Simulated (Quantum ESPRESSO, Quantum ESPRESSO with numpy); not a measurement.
# SiO2: band edges, effective masses and transport, part 2 of 2

Wanted: the gap, valleys, effective masses and constant-relaxation-time transport of SiO2.

Quantum ESPRESSO 7.5; DFT PBEsol, scalar-relativistic, plane waves, GBRV ultrasoft pseudopotentials.

So far. Step 6 (Bands along a path): The path shows an indirect gap of 5.56 eV (valence top between Γ and A, conduction bottom at Γ). The least direct gap is 5.75 eV. Step 9 (Curvature at the band edges): The refined gap is 5.556 eV, 10 meV under the value on the ground-state mesh, which misses an extremum.

**10. Transport from the interpolated bands**

The bands are interpolated by star functions and summed on a fine mesh. With rigid bands and one relaxation time τ, the Seebeck coefficient is free of τ and the conductivities scale with it.

This step: DFT PBEsol, scalar-relativistic, plane waves, GBRV ultrasoft pseudopotentials (Quantum ESPRESSO with numpy post-processing).

This step gave:

| Property | Result |
| --- | --- |
| hole density-of-states mass at 300 K | 8.74 m_e, all valleys |
| electron density-of-states mass at 300 K | 0.548 m_e, all valleys; rough where light |
| gap used | 5.556 eV |

Rigid bands, constant relaxation time; rows that the mesh does not resolve are left out; y agrees with x. Transport, by row, the first 40 of 48 rows:

```
T (K)  doping (cm^-3, + holes)  mu - E_VBM (eV)  S x (uV/K)  S z (uV/K)  sigma/tau x (1/(Ω m s))  sigma/tau z (1/(Ω m s))  kappa_e/tau x (W/(m K s))  kappa_e/tau z (W/(m K s))  S² sigma/tau x (W/(m K² s))  S² sigma/tau z (W/(m K² s))  R_H, B along z (cm³/C)  Lorenz number (1e-8 V²/K²)  conductivity mass (m_e)  minority/majority carriers  mean S with tau ~ 1/DOS (uV/K)
  300                 -1.00e21            6.188         -17       -14.5                  4.34e19                  4.34e19                    3.17e14                    3.18e14                      1.25e10                       9.09e9                -0.00624                        2.43                    0.649                   7.10e-105                            -6.5
  300                 -3.00e20            5.852       -35.4       -34.8                  1.45e19                  1.63e19                    1.04e14                    1.15e14                      1.83e10                      1.98e10                 -0.0208                        2.37                    0.559                    1.10e-98                           -21.6
  300                 -1.00e20            5.696       -71.4       -75.3                  5.04e18                  5.46e18                    3.39e13                    3.65e13                      2.56e10                      3.09e10                 -0.0624                        2.24                    0.544                    1.30e-95                           -50.3
  300                 -3.00e19             5.61      -139.2      -146.4                  1.55e18                  1.57e18                    9.40e12                    9.74e12                      3.00e10                      3.37e10                  -0.208                        2.04                    0.543                    1.20e-93                          -107.8
  300                 -1.00e19            5.564      -220.8      -228.8                  5.22e17                  5.13e17                    2.97e12                    3.03e12                      2.54e10                      2.69e10                  -0.624                        1.92                    0.543                    2.20e-92                          -183.1
  300                 -3.00e18            5.527      -319.7        -328                  1.57e17                  1.52e17                    8.67e11                    8.81e11                      1.60e10                      1.64e10                   -2.08                        1.87                    0.544                    3.10e-91                          -279.3
  300                 -1.00e18            5.497      -412.9      -421.3                  5.24e16                  5.07e16                    2.87e11                    2.91e11                       8.93e9                       8.99e9                   -6.24                        1.85                    0.544                    3.00e-90                          -371.6
  300                 -1.00e17            5.436      -610.6      -619.1                  5.24e15                  5.06e15                    2.86e10                    2.90e10                       1.95e9                       1.94e9                   -62.4                        1.85                    0.544                    3.10e-88                            -569
  300                  1.00e17           0.2269       978.6       998.7                  5.85e14                  1.25e15                     2.59e9                     5.84e9                       5.61e8                       1.25e9                    79.1                        1.52                     3.49                    3.10e-88                           939.9
  300                  1.00e18           0.1674       780.2       800.3                  5.85e15                  1.25e16                    2.59e10                    5.84e10                       3.56e9                       8.01e9                    7.91                        1.52                     3.49                    3.10e-90                           741.5
  300                  3.00e18           0.1389       685.6       705.6                  1.76e16                  3.75e16                    7.76e10                    1.75e11                       8.25e9                      1.87e10                    2.64                        1.52                     3.49                    3.40e-91                           646.9
  300                  1.00e19           0.1078       581.9       601.9                  5.85e16                  1.25e17                    2.59e11                    5.84e11                      1.98e10                      4.53e10                   0.792                        1.52                     3.49                    3.10e-92                           543.3
  300                  3.00e19           0.0792       487.4       507.5                  1.75e17                  3.75e17                    7.75e11                    1.75e12                      4.16e10                      9.65e10                   0.264                        1.52                      3.5                    3.40e-93                           449.2
  300                  1.00e20           0.0474       384.4       404.3                  5.81e17                  1.25e18                    2.58e12                    5.82e12                      8.58e10                      2.04e11                  0.0794                        1.52                     3.51                    3.00e-94                           347.2
  300                  3.00e20           0.0171       291.8       311.3                  1.71e18                  3.73e18                    7.67e12                    1.73e13                      1.46e11                      3.61e11                  0.0266                        1.52                     3.54                    3.10e-95                           257.7
  300                  1.00e21          -0.0201       194.5       212.6                  5.40e18                  1.22e19                    2.48e13                    5.63e13                      2.04e11                      5.53e11                 0.00813                        1.53                     3.67                    2.20e-96                           171.2
  600                 -1.00e21            6.184         -34       -30.3                  4.33e19                  4.34e19                    6.22e14                    6.35e14                      5.01e10                      3.97e10                -0.00625                        2.41                    0.651                    2.40e-52                           -13.8
  600                 -3.00e20            5.845       -69.3       -67.4                  1.44e19                  1.60e19                    1.95e14                    2.09e14                      6.93e10                      7.27e10                 -0.0208                        2.22                    0.566                    5.70e-49                           -43.3
  600                 -1.00e20            5.681      -128.4      -131.8                  4.98e18                  5.44e18                    6.13e13                    6.54e13                      8.21e10                      9.44e10                 -0.0625                        2.04                    0.549                    4.10e-47                           -96.6
  600                 -3.00e19            5.577      -215.6        -222                  1.52e18                  1.61e18                    1.74e13                    1.83e13                      7.06e10                      7.91e10                  -0.208                         1.9                    0.546                    1.00e-45                          -177.9
  600                 -1.00e19            5.508        -305      -312.3                  5.10e17                  5.31e17                    5.66e12                    5.93e12                      4.74e10                      5.18e10                  -0.625                        1.85                    0.545                    1.20e-44                          -264.8
  600                 -3.00e18            5.441      -406.9      -414.5                  1.53e17                  1.59e17                    1.68e12                    1.76e12                      2.54e10                      2.73e10                   -2.08                        1.84                    0.545                    1.40e-43                          -365.6
  600                 -1.00e18            5.383        -501      -508.8                  5.11e16                  5.29e16                    5.59e11                    5.85e11                      1.28e10                      1.37e10                   -6.25                        1.83                    0.545                    1.30e-42                          -459.4
  600                 -1.00e17            5.263      -699.2        -707                  5.11e15                  5.28e15                    5.58e10                    5.84e10                       2.50e9                       2.64e9                   -62.5                        1.83                    0.545                    1.30e-40                          -657.5
  600                  1.00e17           0.5157        1047        1051                  4.58e14                  1.09e15                     3.33e9                     6.65e9                       5.02e8                       1.20e9                    94.4                        1.11                     4.22                    1.30e-40                            1049
  600                  1.00e18           0.3966       848.3       852.9                  4.58e15                  1.09e16                    3.33e10                    6.65e10                       3.30e9                       7.92e9                    9.44                        1.11                     4.22                    1.30e-42                           850.5
  600                  3.00e18           0.3398       753.6       758.2                  1.37e16                  3.27e16                    1.00e11                    1.99e11                       7.80e9                      1.88e10                    3.15                        1.11                     4.22                    1.50e-43                           755.8
  600                  1.00e19           0.2775       649.9       654.5                  4.58e16                  1.09e17                    3.33e11                    6.65e11                      1.93e10                      4.66e10                   0.945                        1.11                     4.22                    1.30e-44                           652.1
  600                  3.00e19           0.2206       555.2       559.8                  1.37e17                  3.26e17                    1.00e12                    1.99e12                      4.23e10                      1.02e11                   0.315                        1.11                     4.22                    1.50e-45                           557.6
  600                  1.00e20           0.1578       451.6         456                  4.56e17                  1.09e18                    3.33e12                    6.65e12                      9.30e10                      2.26e11                  0.0947                        1.11                     4.23                    1.30e-46                           454.4
  600                  3.00e20           0.0995       357.2       361.2                  1.36e18                  3.25e18                    1.00e13                    1.99e13                      1.73e11                      4.24e11                  0.0317                        1.12                     4.25                    1.40e-47                           361.2
  600                  1.00e21           0.0321       254.4       256.7                  4.41e18                  1.07e19                    3.34e13                    6.66e13                      2.85e11                      7.03e11                  0.0097                        1.14                     4.34                    1.10e-48                           262.3
  900                 -1.00e21            6.177       -50.6       -47.3                  4.30e19                  4.33e19                    9.02e14                    9.44e14                      1.10e11                      9.69e10                -0.00625                        2.36                    0.654                    9.70e-35                           -22.6
  900                 -3.00e20            5.832       -99.9       -96.3                  1.42e19                  1.56e19                    2.74e14                    2.87e14                      1.42e11                      1.45e11                 -0.0208                        2.11                    0.575                    2.70e-32                           -64.9
  900                 -1.00e20            5.656      -170.8      -171.8                  4.91e18                  5.36e18                    8.68e13                    9.05e13                      1.43e11                      1.58e11                 -0.0625                        1.93                    0.557                    8.00e-31                          -132.3
  900                 -3.00e19            5.527      -264.7      -268.1                  1.49e18                  1.60e18                    2.51e13                    2.61e13                      1.05e11                      1.15e11                  -0.208                        1.85                    0.553                    1.40e-29                          -223.1
  900                 -1.00e19            5.432      -356.3      -360.5                  5.00e17                  5.34e17                    8.26e12                    8.56e12                      6.34e10                      6.94e10                  -0.625                        1.82                    0.552                    1.40e-28                          -313.5
  900                 -3.00e18            5.335        -459      -463.5                  1.50e17                  1.60e17                    2.47e12                    2.55e12                      3.16e10                      3.44e10                   -2.08                        1.81                    0.551                    1.70e-27                          -415.7
  900                 -1.00e18            5.249      -553.4      -557.9                  5.00e16                  5.33e16                    8.21e11                    8.50e11                      1.53e10                      1.66e10                   -6.25                         1.8                    0.551                    1.50e-26                          -509.9
  900                 -1.00e17             5.07      -751.7      -756.3                  5.01e15                  5.33e15                    8.20e10                    8.49e10                       2.83e9                       3.05e9                   -62.5                         1.8                    0.551                    1.50e-24                          -708.1
```

Mean of the diagonal. Table of Seebeck coefficient by p-type doping:

| p-type doping (cm^-3) | 300 K (μV/K) | 600 K (μV/K) | 900 K (μV/K) |
| --- | --- | --- | --- |
| 1.0e17 | 985 | 1048 | 1076 |
| 1.0e18 | 787 | 850 | 877 |
| 3.0e18 | 692 | 755 | 783 |
| 1.0e19 | 589 | 651 | 679 |
| 3.0e19 | 494 | 557 | 584 |
| 1.0e20 | 391 | 453 | 480 |
| 3.0e20 | 298 | 358 | 386 |
| 1.0e21 | 200 | 255 | 282 |

The density of states has structure finer than the step of the table below, so its rows give means over 0.2 eV, whole bins alone (the curve runs from -1.5 to 7.02 eV). Peaks (eV: height): -1.30: 8.09, -0.94: 10.5, -0.78: 9.15, -0.38: 9.56, -0.10: 12.9.

Table of density of states by energy, zero at the valence-band maximum; means over each step:

energy (eV), density of states (states/eV/cell) and a bar:
```
     -1.4        6.4 ########################
     -1.2        5.5 #####################
     -1.0        7.3 ############################
     -0.8        7.2 ############################
     -0.6        6.6 #########################
     -0.4        7.8 ##############################
     -0.2        6.5 #########################
      0.0        3.4 #############
      0.2        0.0 
      0.4        0.0 
      0.6        0.0 
      0.8        0.0 
      1.0        0.0 
      1.2        0.0 
      1.4        0.0 
      1.6        0.0 
      1.8        0.0 
      2.0        0.0 
      2.2        0.0 
      2.4        0.0 
      2.6        0.0 
      2.8        0.0 
      3.0        0.0 
      3.2        0.0 
      3.4        0.0 
      3.6        0.0 
      3.8        0.0 
      4.0        0.0 
      4.2        0.0 
      4.4        0.0 
      4.6        0.0 
      4.8        0.0 
      5.0        0.0 
      5.2        0.0 
      5.4        0.0 
      5.6        0.1 
      5.8        0.2 #
      6.0        0.2 #
      6.2        0.3 #
      6.4        0.4 ##
      6.6        0.5 ##
      6.8        0.6 ##
```

Settings: bands on 12×12×8 points, 654 star functions (5 a point), sums on 72×72×55; no shift of the gap.

The thermal density-of-states mass of electrons, 0.55 mₑ, agrees with 0.52 mₑ from the curvature and the valley count.

**11. Results**

- gap: 5.556 eV, indirect
- valence-band maximum: Γ–A at 0.85
- conduction-band minimum: Γ
- electron masses (mₑ): 0.511, 0.528, 0.528
- hole masses (mₑ): 2.23, 3.07, 3.08
- hole valleys: 2
- Seebeck coefficient at 300 K, n-type 1e19 cm⁻³ (x, y, z): -221, -221, -229 µV/K
- Seebeck coefficient at 300 K, p-type 1e19 cm⁻³ (x, y, z): 582, 582, 602 µV/K

In words: SiO2 has an indirect gap of 5.56 eV at this level, from Γ–A at 0.85 to Γ, with conductivity masses of 0.52 mₑ (from the curvature) for electrons and 2.7 mₑ for holes. The conduction valley is nearly isotropic. At 1e20 cm⁻³ and 300 K the power factor over τ is larger for holes, by a factor of 4.6; equal relaxation times are assumed, which favours heavy bands. Between 1e17 and 1e18 cm⁻³ the Seebeck coefficient of holes falls by 198 µV/K, the (k/e) ln 10 = 198 µV/K a decade of a non-degenerate gas. At 300 K and 1e18 cm⁻³ the holes give a Lorenz number of 1.52e-8 V²/K², against 1.86e-8 for one parabolic band: bands that are flat along one direction or narrow against kT pull it down (1.49e-8 in two dimensions). Semilocal functionals usually give gaps that are too small, and light masses that are too light along with them.

Wall times in the study that this comes from, which may hold more runs than are used here (Quantum ESPRESSO's pw.x, PBEsol, SiO2, 9 atoms, cutoff 45 Ry), all on 4 MPI ranks of Arm Neoverse V1, shared host:

| run | k-mesh | dense mesh | runs | wall time |
| --- | --- | --- | --- | --- |
| SCF | 6×6×4 | – | 2 | 23 to 31 s each |
| cell relaxation | 6×6×4 | – | 1 | 2.9 min |
| states at fixed density | 12×12×8 | 12×12×8 | 1 | 79 s |
| bands at fixed density | – | – | 4 | 14 s to 1.8 min each |

Each time is that of one step. Some steps read the files of earlier runs, which need not all be listed here.

[Launcher and loader lines and one remark on files are left out of these logs.]

[Logs are printed without paths, hosts, clocks, repeated set-up lines and the standing remarks that a program may print on its own settings, such as how far it seeks lower states.]

[Hosts, paths, dates, database ids (printed as entryN), source tags and the programs' standing remarks are cut or masked in the printed files.]
